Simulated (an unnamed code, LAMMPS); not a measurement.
# Glassy 83GeO2-8Al2O3-8SrO (mol %) (111 atoms) in motion

Wanted: a short trajectory of glassy 83GeO2-8Al2O3-8SrO (mol %) (111 atoms) with its pair distributions.

Main program and level: unnamed code; Kohn-Sham DFT, PBE, PAW (set soft_2), plane waves.

## Step 1: Starting point

The cell holds 111 atoms: 30 Ge, 6 Al, 3 Sr and 72 O. Cell: a = 11.866 Å, b = 11.866 Å, c = 11.866 Å, α = 90.0°, β = 90.0°, γ = 90.0°. 111 atoms (30 Ge, 6 Al, 3 Sr, 72 O) placed at random at 3.7 g/cm³, melted at 4000 K for 10 ps at fixed volume with the Morse and Coulomb pair potential with partial charges (Pedone, Malavasi, Menziani, Cormack and Segre, J. Phys. Chem. B 110, 11780 (2006)). Quenched from 4000 K to 300 K at 10 K/ps and fixed volume, held 10 ps at zero pressure.

Limits known from the start: The quench rate of 10 K/ps is orders of magnitude faster than experiment, which tends to freeze in extra defects. The starting topology of bonds comes from the classical model, and needn't be the one that DFT or experiment would give. Only the Γ point is sampled, in a cell whose shortest periodic width is 12 Å.

## Step 2: The classical run that made the cell

A classical potential makes the cell.

This step: classical MD, Morse and Coulomb pair potential with partial charges (Pedone, Malavasi, Menziani, Cormack and Segre, J. Phys. Chem. B 110, 11780 (2006)) (LAMMPS 22 Jul 2025 - Update 4).

The input, in.lmp:

```
# melt-quench of Ge30Al6Sr3O72
units metal
atom_style charge
boundary p p p
region box block 0 11.8965 0 11.8965 0 11.8965
create_box 4 box
mass 1 72.6300   # Ge
mass 2 26.9815   # Al
mass 3 87.6200   # Sr
mass 4 15.9990   # O
create_atoms 1 random 30 716685 NULL overlap 1.5 maxtry 2000
create_atoms 2 random 6 716692 NULL overlap 1.5 maxtry 2000
create_atoms 3 random 3 716699 NULL overlap 1.5 maxtry 2000
create_atoms 4 random 72 716706 NULL overlap 1.5 maxtry 2000
pair_style hybrid/overlay pedone 5.5 coul/long 8.0
pair_coeff * * coul/long
pair_coeff 1 4 pedone 0.158118 2.294230 2.261313 5   # Ge-O
pair_coeff 2 4 pedone 0.361581 1.900442 2.164818 0.9   # Al-O
pair_coeff 3 4 pedone 0.019623 1.886000 3.328330 3   # Sr-O
pair_coeff 4 4 pedone 0.042395 1.379316 3.618701 22   # O-O
set type 1 charge 2.4
set type 2 charge 1.8
set type 3 charge 1.2
set type 4 charge -1.2
kspace_style pppm 1.0e-4
neigh_modify delay 0 every 1 check yes
thermo_style custom step time temp pe press density
thermo_modify norm yes
timestep 0.002
thermo 100
min_style cg
minimize 1e-4 1e-4 200 2000
reset_timestep 0
velocity all create 4000 716686 mom yes dist gaussian
# [... 11 lines left out ...]
fix md all nvt temp 4000 300 0.2
run 185000 post no
unfix md
thermo 1666
fix md all npt temp 300 300 0.2 iso 0 0 2
run 5000 post no
unfix md
write_dump all custom glass.dump id type xs ys zs modify sort id
```

Started as:

```console
lmp -in in.lmp -log none -nocite
```

Numbers of over 12 decimals in the logs are rounded to 6 here.

The program printed:

```text
LAMMPS (22 Jul 2025 - Update 4)
Created orthogonal box = (0 0 0) to (11.8965 11.8965 11.8965)
Created 30 atoms
Created 6 atoms
Created 3 atoms
Created 72 atoms
PPPM initialization ...
  G vector (1/distance) = 0.37428621
  grid = 12 12 12
  estimated relative force accuracy = 8.8609759e-05
   Step          Time           Temp          PotEng         Press         Density
         0   0              0             -1.9914326      489436.83      3.7039755
        94   0.188          0             -15.414391     -14200.001      3.7039755
94 steps with 111 atoms
Minimization stats:
  Stopping criterion = energy tolerance
[... 17 lines left out ...]
[... 1 line left out ...]
5000 steps with 111 atoms
   Step          Time           Temp          PotEng         Press         Density
[... 12 lines left out ...]
185000 steps with 111 atoms
   Step          Time           Temp          PotEng         Press         Density
[... 1 line left out ...]
    191590   383.18         281.21576     -15.573588     -10133.598      3.746298
    193256   386.512        255.27855     -15.574263      2641.7372      3.7642613
    194922   389.844        341.5712      -15.578204      3494.7523      3.7396003
    196000   392            276.14499     -15.576932      7001.997       3.7328916
5000 steps with 111 atoms
```

## Step 3: Dynamics started at 600 K

A Nosé–Hoover thermostat steers the temperature while disturbing the dynamics little. The time step is 1.0 fs.

The input, input.yaml:

```yaml
crystal:
  lattice:
    - [11.8657, 0.0, 0.0]
    - [0.0, 11.8657, 0.0]
    - [0.0, 0.0, 11.8657]
  atoms:
    - { symbol: Ge, position: [0.90803, 0.95387, 0.79632] }
    - { symbol: Ge, position: [0.45859, 0.49842, 0.1966] }
    - { symbol: Ge, position: [0.49212, 0.03427, 0.64225] }
    - { symbol: Ge, position: [0.18362, 0.67884, 0.86512] }
    - { symbol: Ge, position: [0.99534, 0.98788, 0.20902] }
    - { symbol: Ge, position: [0.66671, 0.37828, 0.8113] }
    - { symbol: Ge, position: [0.92193, 0.34288, 0.61257] }
    - { symbol: Ge, position: [0.47953, 0.99758, 0.35384] }
    - { symbol: Ge, position: [0.35063, 0.26569, 0.75236] }
    - { symbol: Ge, position: [0.29679, 0.44497, 0.96683] }
    - { symbol: Ge, position: [0.57054, 0.21167, 0.98836] }
    - { symbol: Ge, position: [0.18896, 0.0349, 0.41951] }
    - { symbol: Ge, position: [0.11555, 0.73415, 0.14417] }
    - { symbol: Ge, position: [0.18282, 0.32999, 0.19224] }
    - { symbol: Ge, position: [0.92128, 0.56843, 0.47227] }
    - { symbol: Ge, position: [0.69235, 0.39748, 0.16832] }
    - { symbol: Ge, position: [0.31399, 0.11346, 0.07623] }
    - { symbol: Ge, position: [0.93237, 0.68592, 0.73361] }
    - { symbol: Ge, position: [0.52833, 0.38587, 0.57734] }
    - { symbol: Ge, position: [0.76391, 0.97469, 0.36373] }
    - { symbol: Ge, position: [0.92078, 0.53666, 0.09778] }
    - { symbol: Ge, position: [0.43752, 0.62746, 0.47168] }
    - { symbol: Ge, position: [0.18697, 0.51072, 0.40113] }
    - { symbol: Ge, position: [0.45828, 0.76469, 0.72675] }
    - { symbol: Ge, position: [0.68522, 0.96618, 0.97438] }
    - { symbol: Ge, position: [0.16326, 0.27093, 0.55992] }
    - { symbol: Ge, position: [0.70669, 0.70655, 0.38372] }
    - { symbol: Ge, position: [0.6729, 0.64379, 0.8433] }
    - { symbol: Ge, position: [0.06331, 0.12465, 0.96218] }
    - { symbol: Ge, position: [0.76261, 0.10637, 0.61109] }
    - { symbol: Al, position: [0.50395, 0.7887, 0.98313] }
    - { symbol: Al, position: [0.32279, 0.88546, 0.23103] }
    - { symbol: Al, position: [0.72212, 0.73926, 0.10242] }
    - { symbol: Al, position: [0.52651, 0.2598, 0.33071] }
    - { symbol: Al, position: [0.50611, 0.73292, 0.25154] }
    - { symbol: Al, position: [0.94114, 0.37236, 0.87339] }
    - { symbol: Sr, position: [0.1902, 0.76955, 0.57292] }
    - { symbol: Sr, position: [0.87128, 0.25055, 0.3384] }
    - { symbol: Sr, position: [0.20443, 0.99117, 0.75341] }
    - { symbol: O, position: [0.47375, 0.12783, 0.29142] }
    - { symbol: O, position: [0.31858, 0.97531, 0.11255] }
    - { symbol: O, position: [0.5757, 0.27581, 0.85807] }
    - { symbol: O, position: [0.28868, 0.60156, 0.45166] }
    - { symbol: O, position: [0.45299, 0.85671, 0.30696] }
    - { symbol: O, position: [0.4176, 0.35893, 0.66361] }
    - { symbol: O, position: [0.72035, 0.88542, 0.08792] }
    - { symbol: O, position: [0.21082, 0.11443, 0.96544] }
    - { symbol: O, position: [0.25858, 0.20793, 0.17332] }
    - { symbol: O, position: [0.05507, 0.57931, 0.41104] }
    - { symbol: O, position: [0.64516, 0.70781, 0.9725] }
    - { symbol: O, position: [0.7935, 0.9427, 0.88671] }
    - { symbol: O, position: [0.46554, 0.01051, 0.50359] }
    - { symbol: O, position: [0.2335, 0.77208, 0.21932] }
    - { symbol: O, position: [0.93587, 0.64276, 0.59859] }
    - { symbol: O, position: [0.56954, 0.70406, 0.43838] }
    - { symbol: O, position: [0.78194, 0.83339, 0.39976] }
    - { symbol: O, position: [0.97161, 0.39778, 0.73142] }
    - { symbol: O, position: [0.54751, 0.28033, 0.48262] }
    - { symbol: O, position: [0.63922, 0.50948, 0.86155] }
    - { symbol: O, position: [0.78415, 0.06107, 0.47478] }
    - { symbol: O, position: [0.83168, 0.44678, 0.16572] }
    - { symbol: O, position: [0.33464, 0.34022, 0.87246] }
    - { symbol: O, position: [0.08443, 0.01506, 0.31652] }
    - { symbol: O, position: [0.62712, 0.98622, 0.34472] }
    - { symbol: O, position: [0.003, 0.24558, 0.91435] }
    - { symbol: O, position: [0.66704, 0.10603, 0.98795] }
    - { symbol: O, position: [0.44209, 0.16226, 0.02627] }
    - { symbol: O, position: [0.41472, 0.69284, 0.6076] }
    - { symbol: O, position: [0.94707, 0.8338, 0.7416] }
    - { symbol: O, position: [0.65873, 0.72862, 0.24186] }
    - { symbol: O, position: [0.17488, 0.39818, 0.4974] }
    - { symbol: O, position: [0.03611, 0.61292, 0.16419] }
    - { symbol: O, position: [0.16613, 0.96375, 0.54064] }
    - { symbol: O, position: [0.01462, 0.07043, 0.08736] }
    - { symbol: O, position: [0.40468, 0.131, 0.72026] }
    - { symbol: O, position: [0.95596, 0.47814, 0.97492] }
    - { symbol: O, position: [0.21867, 0.16967, 0.47402] }
    - { symbol: O, position: [0.86212, 0.01941, 0.26642] }
    [... 27 atom lines left out ...]
    - { symbol: O, position: [0.44796, 0.3721, 0.25971] }
    - { symbol: O, position: [0.13961, 0.724, 0.99862] }
    - { symbol: O, position: [0.81106, 0.24833, 0.60688] }
    - { symbol: O, position: [0.60405, 0.51487, 0.18143] }
    - { symbol: O, position: [0.79434, 0.34411, 0.85123] }
    - { symbol: O, position: [0.46096, 0.90434, 0.70054] }
kpoints:
  mp_grid: { grid: [1, 1, 1] }
hamiltonian:
  xc: pbe
scf:
  occupations: { method: fixed }
output:
  forces: true
md:
  timestep: 1.0
  n_steps: 91
  ensemble: nvt_nose_hoover
  temperature: 600
  initial_velocities: maxwell_boltzmann
  seed: 2067
```

Started as:

```console
dft run input.yaml --threads 4 --pin off --max-ram 8192MiB --backend cpu --events-out ev --progress --plain --runs-dir out
```

The program printed:

```text
Warning: md: disabling space-group detection — thermal motion breaks the input geometry's symmetry, so no spatial operation reduces the k-mesh or symmetrises the density; time reversal is kept, so that k and −k are solved as one point where they differ and the mesh holds both, and exact exchange and, on two spinor components, a DFT+U term hold to it where the run has them: [...]
Engine: dft, aarch64-unknown-linux-gnu
Pseudopotentials: kind: paw
Pseudopotential: Ge, paw, valence charge 14, recommended cutoff 420 eV (normal), Ge.paw
Pseudopotential: Al, paw, valence charge 3, recommended cutoff 420 eV (normal), Al.paw
Pseudopotential: Sr, paw, valence charge 10, recommended cutoff 420 eV (normal), Sr.paw
Pseudopotential: O, paw, valence charge 6, recommended cutoff 420 eV (normal), O.paw
[... 5 lines on functional and potentials left out ...]
Crystal: 111 atoms, lattice volume = 1670.629 Å³
Basis set: ecut = 420 eV, 32675 PW (Γ), exchange–correlation on 160×160×160 points (8 copies of the dense FFT grid, shifted against one another)
Bands: 561, of which v1, the nominal top of the filled ones, is band 450 counted from 1 (449 counted from 0)
Symmetry: 1 space group operations
k-points: 1
[... 9 lines on functional and potentials left out ...]
Initial density: superposition of atomic densities (neutral atoms: chi_scale 0, normalization atom), corrected by the library's trained network
Initial wavefunctions: pseudopotential atomic-orbital guess
Functional: x = pbe(κ = 0.804, μ = 0.219515), c = pbe(β = 0.066725)
SCF iter   1: F=—  HF=-183569.696760 eV  |F-HF|=—  |Δ(HF+E_count)|=         —  Δρ=2.69e-3  dr2=1.59e-1  ethr=1.77e-3  ⟨swp⟩=4.0  Hψ=1963  notcnv=0  defer=109
preconditioner: auto → Resta (q_TF=auto, 2.461 Å⁻¹)  ε∞=2.8  [insulator: Δε(μ)=1.457 eV  Ē_g=20.331 eV  n_scr=436 (ndim 8)  ℏωp=27.2 eV  f_vac=0.225  ε∞_Penn≈2.8]
SCF iter   2: F=—  HF=-183569.691628 eV  |F-HF|=—  |Δ(HF+E_count)|=   5.13e-3  Δρ=1.49e-3  dr2=3.68e-2  ethr=1.76e-5  ⟨swp⟩=3.0  Hψ=821  notcnv=0  defer=109
SCF iter   3: F=—  HF=-183569.692806 eV  |F-HF|=—  |Δ(HF+E_count)|=   1.18e-3  Δρ=8.11e-4  dr2=1.22e-2  ethr=4.09e-6  ⟨swp⟩=2.0  Hψ=905  notcnv=0  defer=109
SCF iter   4: F=—  HF=-183569.691327 eV  |F-HF|=—  |Δ(HF+E_count)|=   1.48e-3  Δρ=2.23e-4  dr2=9.33e-4  ethr=1.36e-6  ⟨swp⟩=2.0  Hψ=709  notcnv=0  defer=109
SCF iter   5: F=—  HF=-183569.691430 eV  |F-HF|=—  |Δ(HF+E_count)|=   1.03e-4  Δρ=1.40e-4  dr2=3.07e-4  ethr=1.04e-7  ⟨swp⟩=3.0  Hψ=904  notcnv=0  defer=109
SCF iter   6: F=—  HF=-183569.691444 eV  |F-HF|=—  |Δ(HF+E_count)|=   1.46e-5  Δρ=4.04e-5  dr2=2.70e-5  ethr=3.42e-8  ⟨swp⟩=3.0  Hψ=767  notcnv=0  defer=107
SCF iter   7: F=—  HF=-183569.691485 eV  |F-HF|=—  |Δ(HF+E_count)|=   4.10e-5  Δρ=1.80e-5  dr2=4.67e-6  ethr=3.00e-9  ⟨swp⟩=3.0  Hψ=1012  notcnv=0  defer=106
SCF iter   8: F=—  HF=-183569.691489 eV  |F-HF|=—  |Δ(HF+E_count)|=   3.13e-6  Δρ=6.79e-6  dr2=7.10e-7  ethr=5.19e-10  ⟨swp⟩=2.0  Hψ=731  notcnv=0  defer=106
SCF iter   9: F=—  HF=-183569.691489 eV  |F-HF|=—  |Δ(HF+E_count)|=   3.77e-7  Δρ=2.61e-6  dr2=1.07e-7  ethr=7.89e-11  ⟨swp⟩=2.0  Hψ=903  notcnv=0  defer=106
SCF iter  10: F=-183569.691489 eV  HF=-183569.691489 eV  |F-HF|=1.15e-8  |Δ(HF+E_count)|=   4.85e-8  Δρ=1.12e-6  dr2=1.98e-8  ethr=1.11e-11  ⟨swp⟩=4.0  Hψ=1620  notcnv=0
SCF 1 converged in 10 iterations: F = -183569.691489 eV  dr2 = 1.98e-8
  greatest PAW one-centre occupation: 0.999 electrons in one spin orbital (limit 2), on the Ge atom at site 21 (counted from 0), in its partial waves of l = 2
md step     0: t =     0.00 fs  T =   600.0 K  F+E_penalty+E_count = -183569.69148902 eV  E_kin = 8.531160 eV  conserved = -183561.16032909 eV  (10 SCF iters)
[...]
md step     1: t =     1.00 fs  T =   591.8 K  F+E_penalty+E_count = -183569.57432618 eV  E_kin = 8.414488 eV  conserved = -183561.15984072 eV  (8 SCF iters)
[...]
md step     2: t =     2.00 fs  T =   586.6 K  F+E_penalty+E_count = -183569.50022250 eV  E_kin = 8.341116 eV  conserved = -183561.15913379 eV  (8 SCF iters)
md step     3: t =     3.00 fs  T =   585.3 K  F+E_penalty+E_count = -183569.48067742 eV  E_kin = 8.322471 eV  conserved = -183561.15829450 eV  (8 SCF iters)
md step     4: t =     4.00 fs  T =   588.8 K  F+E_penalty+E_count = -183569.52915249 eV  E_kin = 8.371886 eV  conserved = -183561.15745435 eV  (8 SCF iters)
md step     5: t =     5.00 fs  T =   598.0 K  F+E_penalty+E_count = -183569.65894406 eV  E_kin = 8.502484 eV  conserved = -183561.15677830 eV  (4 SCF iters)
md step     6: t =     6.00 fs  T =   613.6 K  F+E_penalty+E_count = -183569.88049014 eV  E_kin = 8.724505 eV  conserved = -183561.15643923 eV  (4 SCF iters)
md step     7: t =     7.00 fs  T =   636.0 K  F+E_penalty+E_count = -183570.19864887 eV  E_kin = 9.042626 eV  conserved = -183561.15657564 eV  (4 SCF iters)
md step     8: t =     8.00 fs  T =   664.9 K  F+E_penalty+E_count = -183570.61056481 eV  E_kin = 9.453847 eV  conserved = -183561.15725842 eV  (3 SCF iters)
md step     9: t =     9.00 fs  T =   699.5 K  F+E_penalty+E_count = -183571.10460291 eV  E_kin = 9.946446 eV  conserved = -183561.15847193 eV  (3 SCF iters)
md step    10: t =    10.00 fs  T =   738.5 K  F+E_penalty+E_count = -183571.66055416 eV  E_kin = 10.500161 eV  conserved = -183561.16012743 eV  (9 SCF iters)
md step    11: t =    11.00 fs  T =   779.8 K  F+E_penalty+E_count = -183572.25102651 eV  E_kin = 11.087568 eV  conserved = -183561.16207922 eV  (4 SCF iters)
md step    12: t =    12.00 fs  T =   821.2 K  F+E_penalty+E_count = -183572.84375731 eV  E_kin = 11.676373 eV  conserved = -183561.16414556 eV  (4 SCF iters)
md step    13: t =    13.00 fs  T =   860.3 K  F+E_penalty+E_count = -183573.40452951 eV  E_kin = 12.232327 eV  conserved = -183561.16612802 eV  (4 SCF iters)
md step    14: t =    14.00 fs  T =   894.8 K  F+E_penalty+E_count = -183573.90038207 eV  E_kin = 12.722434 eV  conserved = -183561.16782855 eV  (4 SCF iters)
md step    15: t =    15.00 fs  T =   922.6 K  F+E_penalty+E_count = -183574.30280895 eV  E_kin = 13.118160 eV  conserved = -183561.16906925 eV  (4 SCF iters)
md step    16: t =    16.00 fs  T =   942.3 K  F+E_penalty+E_count = -183574.59060120 eV  E_kin = 13.398272 eV  conserved = -183561.16971617 eV  (3 SCF iters)
md step    17: t =    17.00 fs  T =   953.0 K  F+E_penalty+E_count = -183574.75196208 eV  E_kin = 13.550955 eV  conserved = -183561.16970384 eV  (4 SCF iters)
md step    18: t =    18.00 fs  T =   954.7 K  F+E_penalty+E_count = -183574.78555190 eV  E_kin = 13.574847 eV  conserved = -183561.16905004 eV  (4 SCF iters)
md step    19: t =    19.00 fs  T =   948.0 K  F+E_penalty+E_count = -183574.70023410 eV  E_kin = 13.478785 eV  conserved = -183561.16785816 eV  (4 SCF iters)
md step    20: t =    20.00 fs  T =   934.0 K  F+E_penalty+E_count = -183574.51348175 eV  E_kin = 13.280216 eV  conserved = -183561.16630012 eV  (9 SCF iters)
md step    21: t =    21.00 fs  T =   914.5 K  F+E_penalty+E_count = -183574.24866072 eV  E_kin = 13.002488 eV  conserved = -183561.16458791 eV  (4 SCF iters)
md step    22: t =    22.00 fs  T =   891.2 K  F+E_penalty+E_count = -183573.93163873 eV  E_kin = 12.671455 eV  conserved = -183561.16294850 eV  (4 SCF iters)
md step    23: t =    23.00 fs  T =   865.9 K  F+E_penalty+E_count = -183573.58733314 eV  E_kin = 12.312063 eV  conserved = -183561.16156768 eV  (4 SCF iters)
[...]
md step    84: t =    84.00 fs  T =   720.5 K  F+E_penalty+E_count = -183572.89475616 eV  E_kin = 10.244616 eV  conserved = -183561.16604997 eV  (4 SCF iters)
md step    85: t =    85.00 fs  T =   707.4 K  F+E_penalty+E_count = -183572.73432131 eV  E_kin = 10.058400 eV  conserved = -183561.16506335 eV  (3 SCF iters)
md step    86: t =    86.00 fs  T =   691.5 K  F+E_penalty+E_count = -183572.53307759 eV  E_kin = 9.832337 eV  conserved = -183561.16383092 eV  (4 SCF iters)
md step    87: t =    87.00 fs  T =   674.2 K  F+E_penalty+E_count = -183572.31053530 eV  E_kin = 9.585877 eV  conserved = -183561.16254538 eV  (3 SCF iters)
md step    88: t =    88.00 fs  T =   656.8 K  F+E_penalty+E_count = -183572.08712212 eV  E_kin = 9.339344 eV  conserved = -183561.16138640 eV  (4 SCF iters)
md step    89: t =    89.00 fs  T =   640.8 K  F+E_penalty+E_count = -183571.88138244 eV  E_kin = 9.111166 eV  conserved = -183561.16049165 eV  (3 SCF iters)
md step    90: t =    90.00 fs  T =   627.0 K  F+E_penalty+E_count = -183571.70780852 eV  E_kin = 8.915724 eV  conserved = -183561.15994096 eV  (9 SCF iters)
[...]
md step    91: t =    91.00 fs  T =   616.2 K  F+E_penalty+E_count = -183571.57556272 eV  E_kin = 8.762098 eV  conserved = -183561.15975033 eV  (9 SCF iters)
SCF converged after 9 iterations
Free energy (F): -183571.575563 eV
Harris-Foulkes:  -183571.575563 eV  (|F-HF|=1.07e-8)
Internal energy: -183571.575563 eV  (E = F + TS)
E sigma→0 (E₀):  -183571.575563 eV
Fermi energy:    4.535221 eV
--- Per-component energies (eV) ---
  E_band       = -8143.275819
  E_kinetic    = 16828.185801
  E_local      = -126482.224524  (includes V_loc(G=0)·N_el)
  E_nonlocal   = 16889.324733
  E_hartree    = 53176.348411
  E_xc         = -8278.591547
  E_vxc        = -9305.883221  (∫ρ·V_xc dr)
  E_paw        = -83070.125388  (= ΣΔE_a)
  E_vpaw       = -12425.558912  (= ΣTr[D̂ρ^β])
  E_aug_tail   = 0.185228  (compensation charges beyond the density's cutoff)
  E_ewald      = -52634.678278
  E_smearing   = -0.000000  (= −TS)
  E_closure    = -0.000000  (closes the sum)
  Σ components = -183571.575563   (vs F -183571.575563, Δ=0.00e0)
--- Forces (eV/Å), atoms counted from 1 ---
  atom   1  Ge     1.52853144     1.80260883    -0.60783636
  atom   2  Ge     1.04072251    -1.38887084     2.13827351
  atom   3  Ge     0.03443280     1.43208384    -3.44378326
  atom   4  Ge    -0.06526982    -0.07679688    -0.68060902
  atom   5  Ge    -0.47163755     3.36273314     1.34525966
  atom   6  Ge     1.34820120     0.81693032     1.73349365
  atom   7  Ge    -0.52962148    -0.33444541    -2.93505921
  atom   8  Ge    -0.18681797     4.19931907     1.42581494
  atom   9  Ge    -0.43672429    -3.21891170    -0.12616127
  atom  10  Ge     0.29459205     1.76623021     1.89783813
  atom  11  Ge    -1.92272414     1.09841292     1.10651918
  atom  12  Ge     0.49825653     1.00931547    -2.38439570
  atom  13  Ge    -0.16357081    -1.23214231     0.28048872
  atom  14  Ge    -1.87547419    -0.81497132     1.39316942
[...]
atom 110  O     -2.42002199    -0.60397571    -0.32255777
  atom 111  O     -1.13461492    -0.52751274     0.39619893
  max |Σ_I F_I| component: 7.49e-5 eV/Å
--- MD trajectory: 91 steps, t = 0.0 → 91.0 fs ---
  final state: T = 616.2 K   F+E_penalty+E_count = -183571.57556272 eV   E_kin = 8.762098 eV
  conserved energy: peak-to-peak 1.328e-2 eV (1.196e-4 eV/atom) over 91.0 fs
```

Elapsed: 27 min, on 4 threads of Arm Neoverse V1, shared host; peak memory 2.7 GiB; 1.8 h of CPU time.

Reading the cycles: dr2 is the Hartree energy of the density residual (eV), the measure of convergence; HF is the Harris–Foulkes estimate of the energy, which meets the free energy F at convergence.

The program notes that it switched symmetry off.

(Part 1 of 3 ends here.)

[Logs are printed without paths, hosts, clocks, repeated set-up lines and the standing remarks that a program may print on its own settings, such as how far it seeks lower states.]

[Hosts, paths, dates, database ids (printed as entryN), source tags and the programs' standing remarks are cut or masked in the printed files.]
